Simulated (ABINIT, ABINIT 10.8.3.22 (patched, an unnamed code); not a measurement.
## Quasiparticle gap of SiC (Moissanite) in ABINIT

How does a plane-wave GW calculation on SiC (Moissanite) run from the first input to the gap?

Calculated with ABINIT 10.8.3.22 (patched build); LDA and many-body steps on it, plane waves.

**Experimental background.**

- Gap 3.33 eV: band gap at cryogenic temperature; bulk crystal (literature value) (quoted in “Silicon carbide diodes for neutron detection”, 2020, arxiv:2009.14696).

### 1. Starting point

Symmetry: P6_3mc, No. 186, hexagonal system. Conventional cell: a = 3.076 Å, b = 3.076 Å, c = 5.048 Å, α = 90.00°, β = 90.00°, γ = 120.00°. Nearest to Si lie 4 C at 1.87 to 1.94 Å. C has 4 Si at 1.87 to 1.94 Å nearest. Farther neighbours are not listed.

The cell and positions come from the Crystallography Open Database and are kept as given unless a step says otherwise.

### 2. Ground state

This step: ABINIT 10.8.3.22 (patched build); DFT, LDA, plane waves, norm-conserving pseudopotentials.

The ground-state density comes first.

The input, run.abi:

```
acell 3*1.0 Angstrom
rprim 
  3.075999999976 0.000000000005 0.000000000000
  -1.537999999993 2.663894142018 0.000000000000
  0.000000000000 0.000000000000 5.048000000000
ntypat 2
znucl 14 6
natom 4
typat 1 1 2 2
xred 
  0.333333333333 0.666666666667 0.000000000000
  0.666666666667 0.333333333333 0.500000000000
  0.333333333333 0.666666666667 0.385000000000
  0.666666666667 0.333333333333 0.885000000000
pp_dirpath "pseudos"
pseudos "Si.upf, C.upf"
ecut 37
ngkpt 6 6 4
nshiftk 1
shiftk 0 0 0
kptopt 1
chksymbreak 0
nband 14
occopt 1
tolvrs 1e-10
nstep 60
prtwf 0
optforces 0
optstress 0
indata_prefix "in"
outdata_prefix "out"
tmpdata_prefix "tmp"
```

The run is started by

```sh
abinit run.abi > log
```

Numbers of over 12 decimals in the logs are rounded to 6 here.

What it wrote:

```text
.Version 10.8.3.22 of ABINIT. v10.8.2 released Aug 2026.

 Symmetries : space group P6_3 m c (#186); Bravais hP (primitive hexag.)
================================================================================
 Values of the parameters that define the memory need of the present run
     intxc =       0    ionmov =       0      iscf =       7    lmnmax =       6
     lnmax =       6     mgfft =      54  mpssoang =       3    mqgrid =    3001
     natom =       4  nloc_mem =       1    nspden =       1   nspinor =       1
    nsppol =       1      nsym =      12    n1xccc =    2501    ntypat =       2
    occopt =       1   xclevel =       1
-    mband =          14        mffmem =           1         mkmem =          21
       mpw =        3018          nfft =       55296          nkpt =          21
================================================================================
  Rough estimation (10% accuracy) of disk space for files :
================================================================================

--------------------------------------------------------------------------------
------------- Echo of variables that govern the present computation ------------
--------------------------------------------------------------------------------
 -outvars: echo values of preprocessed input variables --------
            acell      1.8897261259E+00  1.8897261259E+00  1.8897261259E+00 Bohr

      chksymbreak           0
             ecut      3.70000000E+01 Hartree
-          fftalg         112

              ixc       -1012
              kpt      0.00000000E+00  0.00000000E+00  0.00000000E+00
                       1.66666667E-01  0.00000000E+00  0.00000000E+00
                       3.33333333E-01  0.00000000E+00  0.00000000E+00
                       5.00000000E-01  0.00000000E+00  0.00000000E+00
                       1.66666667E-01  1.66666667E-01  0.00000000E+00
                       3.33333333E-01  1.66666667E-01  0.00000000E+00
                       3.33333333E-01  3.33333333E-01  0.00000000E+00
                       0.00000000E+00  0.00000000E+00  2.50000000E-01
                       1.66666667E-01  0.00000000E+00  2.50000000E-01
   [... 10 further rows ...]
                       3.33333333E-01  1.66666667E-01  5.00000000E-01
                       3.33333333E-01  3.33333333E-01  5.00000000E-01
         kptrlatt        6    0    0      0    6    0      0    0    4
          kptrlen      3.48767854E+01
P           mkmem          21
            natom           4
            nband          14
            ngfft          32      32      54
             nkpt          21
            nstep          60
             nsym          12
           ntypat           2
              occ      2.000000  2.000000  2.000000  2.000000  2.000000  2.000000
                       2.000000  2.000000  0.000000  0.000000  0.000000  0.000000
                       0.000000  0.000000
        optforces           0
        optstress           0
            prtwf           0
            rprim      3.0760000000E+00  5.0000000000E-12  0.0000000000E+00
[...]
spgroup         186

           tolvrs      1.00000000E-10

             xred      3.3333333333E-01  6.6666666667E-01  0.0000000000E+00
[...]
znucl       14.00000    6.00000

================================================================================

 chkinp: Checking input parameters for consistency.

================================================================================
== DATASET  1 ==================================================================
-   mpi_nproc: 1, omp_nthreads: -1 (-1 if OMP is not activated)

--- !DatasetInfo
iteration_state: {dtset: 1, }
dimensions: {natom: 4, nkpt: 21, mband: 14, nsppol: 1, nspinor: 1, nspden: 1, mpw: 3018, }
cutoff_energies: {ecut:  37.0, pawecutdg:  -1.0, }
electrons: {nelect:   1.60000000E+01, charge:   0.00000000E+00, occopt:   1.00000000E+00, tsmear:   1.00000000E-02, }

 Real(R)+Recip(G) space primitive vectors, cartesian coordinates (Bohr,Bohr^-1):
 R(1)=  5.8127976  0.0000000  0.0000000  G(1)=  0.1720342  0.0993240  0.0000000
 R(2)= -2.9063988  5.0340304  0.0000000  G(2)=  0.0000000  0.1986480  0.0000000
 R(3)=  0.0000000  0.0000000  9.5393375  G(3)=  0.0000000  0.0000000  0.1048291
 Unit cell volume ucvol=  2.7913818E+02 bohr^3
 Angles (23,13,12)=  9.00000000E+01  9.00000000E+01  1.20000000E+02 degrees

 getcut: wavevector=  0.0000  0.0000  0.0000  ngfft=  32  32  54
         ecut(hartree)=     37.000   => boxcut(ratio)=   2.01048

--- Pseudopotential description ------------------------------------------------
- Si Generated using ONCVPSP code by D. R. Hamann
- 14.00000   4.00000  180309                  znucl, zion, pspdat
12 -1012 2 -1 1510                            pspcod,pspxc,lmax,lloc,mmax
     nproj     2     2     2
  pspatm : epsatm=    6.67003958
         --- l  ekb(1:nproj) -->
[...]
pspatm: atomic psp has been read  and splines computed

- C Generated using ONCVPSP code by D. R. Hamann
-  6.00000   4.00000  180309                  znucl, zion, pspdat
12 -1012 1 -1 1234                            pspcod,pspxc,lmax,lloc,mmax
     nproj     2     2     0
  pspatm : epsatm=    4.35103003
         --- l  ekb(1:nproj) -->
[...]
pspatm: atomic psp has been read  and splines computed

   3.52674228E+02                                ecore*ucvol(ha*bohr**3)
--------------------------------------------------------------------------------

_setup2: Arith. and geom. avg. npw (full set) are    3001.146    3001.130

================================================================================

--- !BeginCycle
iteration_state: {dtset: 1, }
solver: {iscf: 7, nstep: 60, nline: 4, wfoptalg: 0, }
tolerances: {tolvrs: 1.00E-10, }

     iter   Etot(hartree)      deltaE(h)  residm     vres2
 ETOT  1  -20.415448126733    -2.042E+01 4.610E-02 6.747E+02
 ETOT  2  -20.538045169827    -1.226E-01 3.241E-02 3.009E+02
 ETOT  3  -20.630730601451    -9.269E-02 7.845E-03 3.251E-01
 ETOT  4  -20.630881999292    -1.514E-04 1.414E-03 2.786E-03
 ETOT  5  -20.630882436820    -4.375E-07 8.702E-04 1.121E-04
 ETOT  6  -20.630882454322    -1.750E-08 3.237E-04 2.324E-06
 ETOT  7  -20.630882454959    -6.364E-10 2.014E-04 3.060E-08
 ETOT  8  -20.630882454966    -6.963E-12 1.527E-04 1.046E-09
 ETOT  9  -20.630882454966    -2.487E-13 1.161E-04 1.342E-11

 At SCF step    9       vres2   =  1.34E-11 < tolvrs=  1.00E-10 =>converged.

--- !ResultsGS
iteration_state: {dtset: 1, }
comment   : Summary of ground state results
lattice_vectors:
- [  5.8127976,   0.0000000,   0.0000000, ]
- [ -2.9063988,   5.0340304,   0.0000000, ]
- [  0.0000000,   0.0000000,   9.5393375, ]
lattice_lengths: [   5.81280,    5.81280,    9.53934, ]
lattice_angles: [ 90.000,  90.000, 120.000, ] # degrees, (23, 13, 12)
lattice_volume:   2.7913818E+02
convergence: {deltae: -2.487E-13, res2:  1.342E-11, residm:  1.161E-04, diffor:  0.000E+00, }
etotal    :  -2.06308825E+01
entropy   :   0.00000000E+00
fermie    :   2.72164904E-01
cartesian_stress_tensor: null
pressure_GPa: null
xred      :
- [  3.3333E-01,   6.6667E-01,   0.0000E+00, Si]
- [  6.6667E-01,   3.3333E-01,   5.0000E-01, Si]
- [  3.3333E-01,   6.6667E-01,   3.8500E-01,  C]
- [  6.6667E-01,   3.3333E-01,   8.8500E-01,  C]
cartesian_forces: null
force_length_stats: {min: null, max: null, mean: null, }

 Integrated electronic density in atomic spheres:
 ------------------------------------------------
 Atom  Sphere_radius  Integrated_density
[...]
4        2.00000          4.22583101
================================================================================

 ----iterations are completed or convergence reached----

 Mean square residual over all n,k,spin=   78.992E-08; max=  11.611E-05
 reduced coordinates (array xred) for    4 atoms
       0.333333333333      0.666666666667      0.000000000000
       0.666666666667      0.333333333333      0.500000000000
       0.333333333333      0.666666666667      0.385000000000
       0.666666666667      0.333333333333      0.885000000000
 rms dE/dt=  0.0000E+00; max dE/dt=  0.0000E+00; dE/dt below (all hartree)
    1       0.000000000000      0.000000000000      0.000000000000
    2       0.000000000000      0.000000000000      0.000000000000
    3       0.000000000000      0.000000000000      0.000000000000
    4       0.000000000000      0.000000000000      0.000000000000

 cartesian coordinates (angstrom) at end:
    1     -3.33e-12     1.775929     0.000000
    2      1.538000     0.887965     2.524000
    3     -3.33e-12     1.775929     1.943480
    4      1.538000     0.887965     4.467480
 length scales=  1.889726125908  1.889726125908  1.889726125908 bohr
              =  1.000000000000  1.000000000000  1.000000000000 angstroms
 prteigrs : about to open file out_EIG
 Fermi (or HOMO) energy (hartree) =   0.27216   Average Vxc (hartree)=  -0.42110
 Eigenvalues (hartree) for nkpt=  21  k points:
 kpt#   1, nband= 14, wtk=  0.00694, kpt=  0.0000  0.0000  0.0000 (reduced coord)
  -0.30269   -0.17224   -0.04816    0.21498    0.21498    0.26212    0.26212    0.27216
   0.44056    0.49390    0.50767    0.50767    0.54654    0.58860
 prteigrs : prtvol=0 or 1, do not print more k-points.

--- !EnergyTerms
iteration_state     : {dtset: 1, }
comment             : Components of total free energy in Hartree
kinetic             :  1.18535726869280E+01
hartree             :  2.35138635736486E+00
xc                  : -7.56136663175953E+00
Ewald energy        : -2.08945945883793E+01
psp_core            :  1.26343959075366E+00
local_psp           : -8.23332326215656E+00
non_local_psp       :  5.90003392283080E-01
total_energy        : -2.06308824549658E+01
total_energy_eV     : -5.61394911077508E+02
band_energy         :  7.31247154186804E-01

== END DATASET(S) ==============================================================
================================================================================

 -outvars: echo values of variables after computation  --------
           etotal     -2.0630882455E+01
            nband          14
             nkpt          21
          spgroup         186
 [... the other variables as echoed above ...]

 Calculation completed.
```

Elapsed: 33 s, on 1 MPI rank of Arm Neoverse N1, shared host; peak memory 0.07 GiB.

This step gave:

```yaml
total_energy: -561.3949 eV
gap: 2.222 eV
k_of_the_valence_top: 0, 0, 0
k_of_the_conduction_bottom: 0.3333, 0.3333, 0
least_direct_gap: 3.994 eV
```

The gap is indirect, with the least direct gap 1.77 eV higher.

(Continued in part 2 of 3.)

[Paths, hosts, dates, memory and timing lines, banners, echoed tables and standing remarks are left out of the program output.]

[Logs are printed without paths, hosts, clocks, repeated set-up lines and the standing remarks that a program may print on its own settings, such as how far it seeks lower states.]

[Runs of the session that timed out or met a known fault of the program may be left out.]

[Hosts, paths, dates, database ids (printed as entryN), source tags and the programs' standing remarks are cut or masked in the printed files.]

[G0W0 gaps are taken among the corrected bands and points alone; a level outside them can change the order at an edge.]

[Where the unnamed code stands beside ABINIT at settings called matched, ABINIT's density can come from a denser mesh and the files from another edition; pairs whose starting gaps differed by over 0.03 eV were left out, so agreement reads better than it is.]
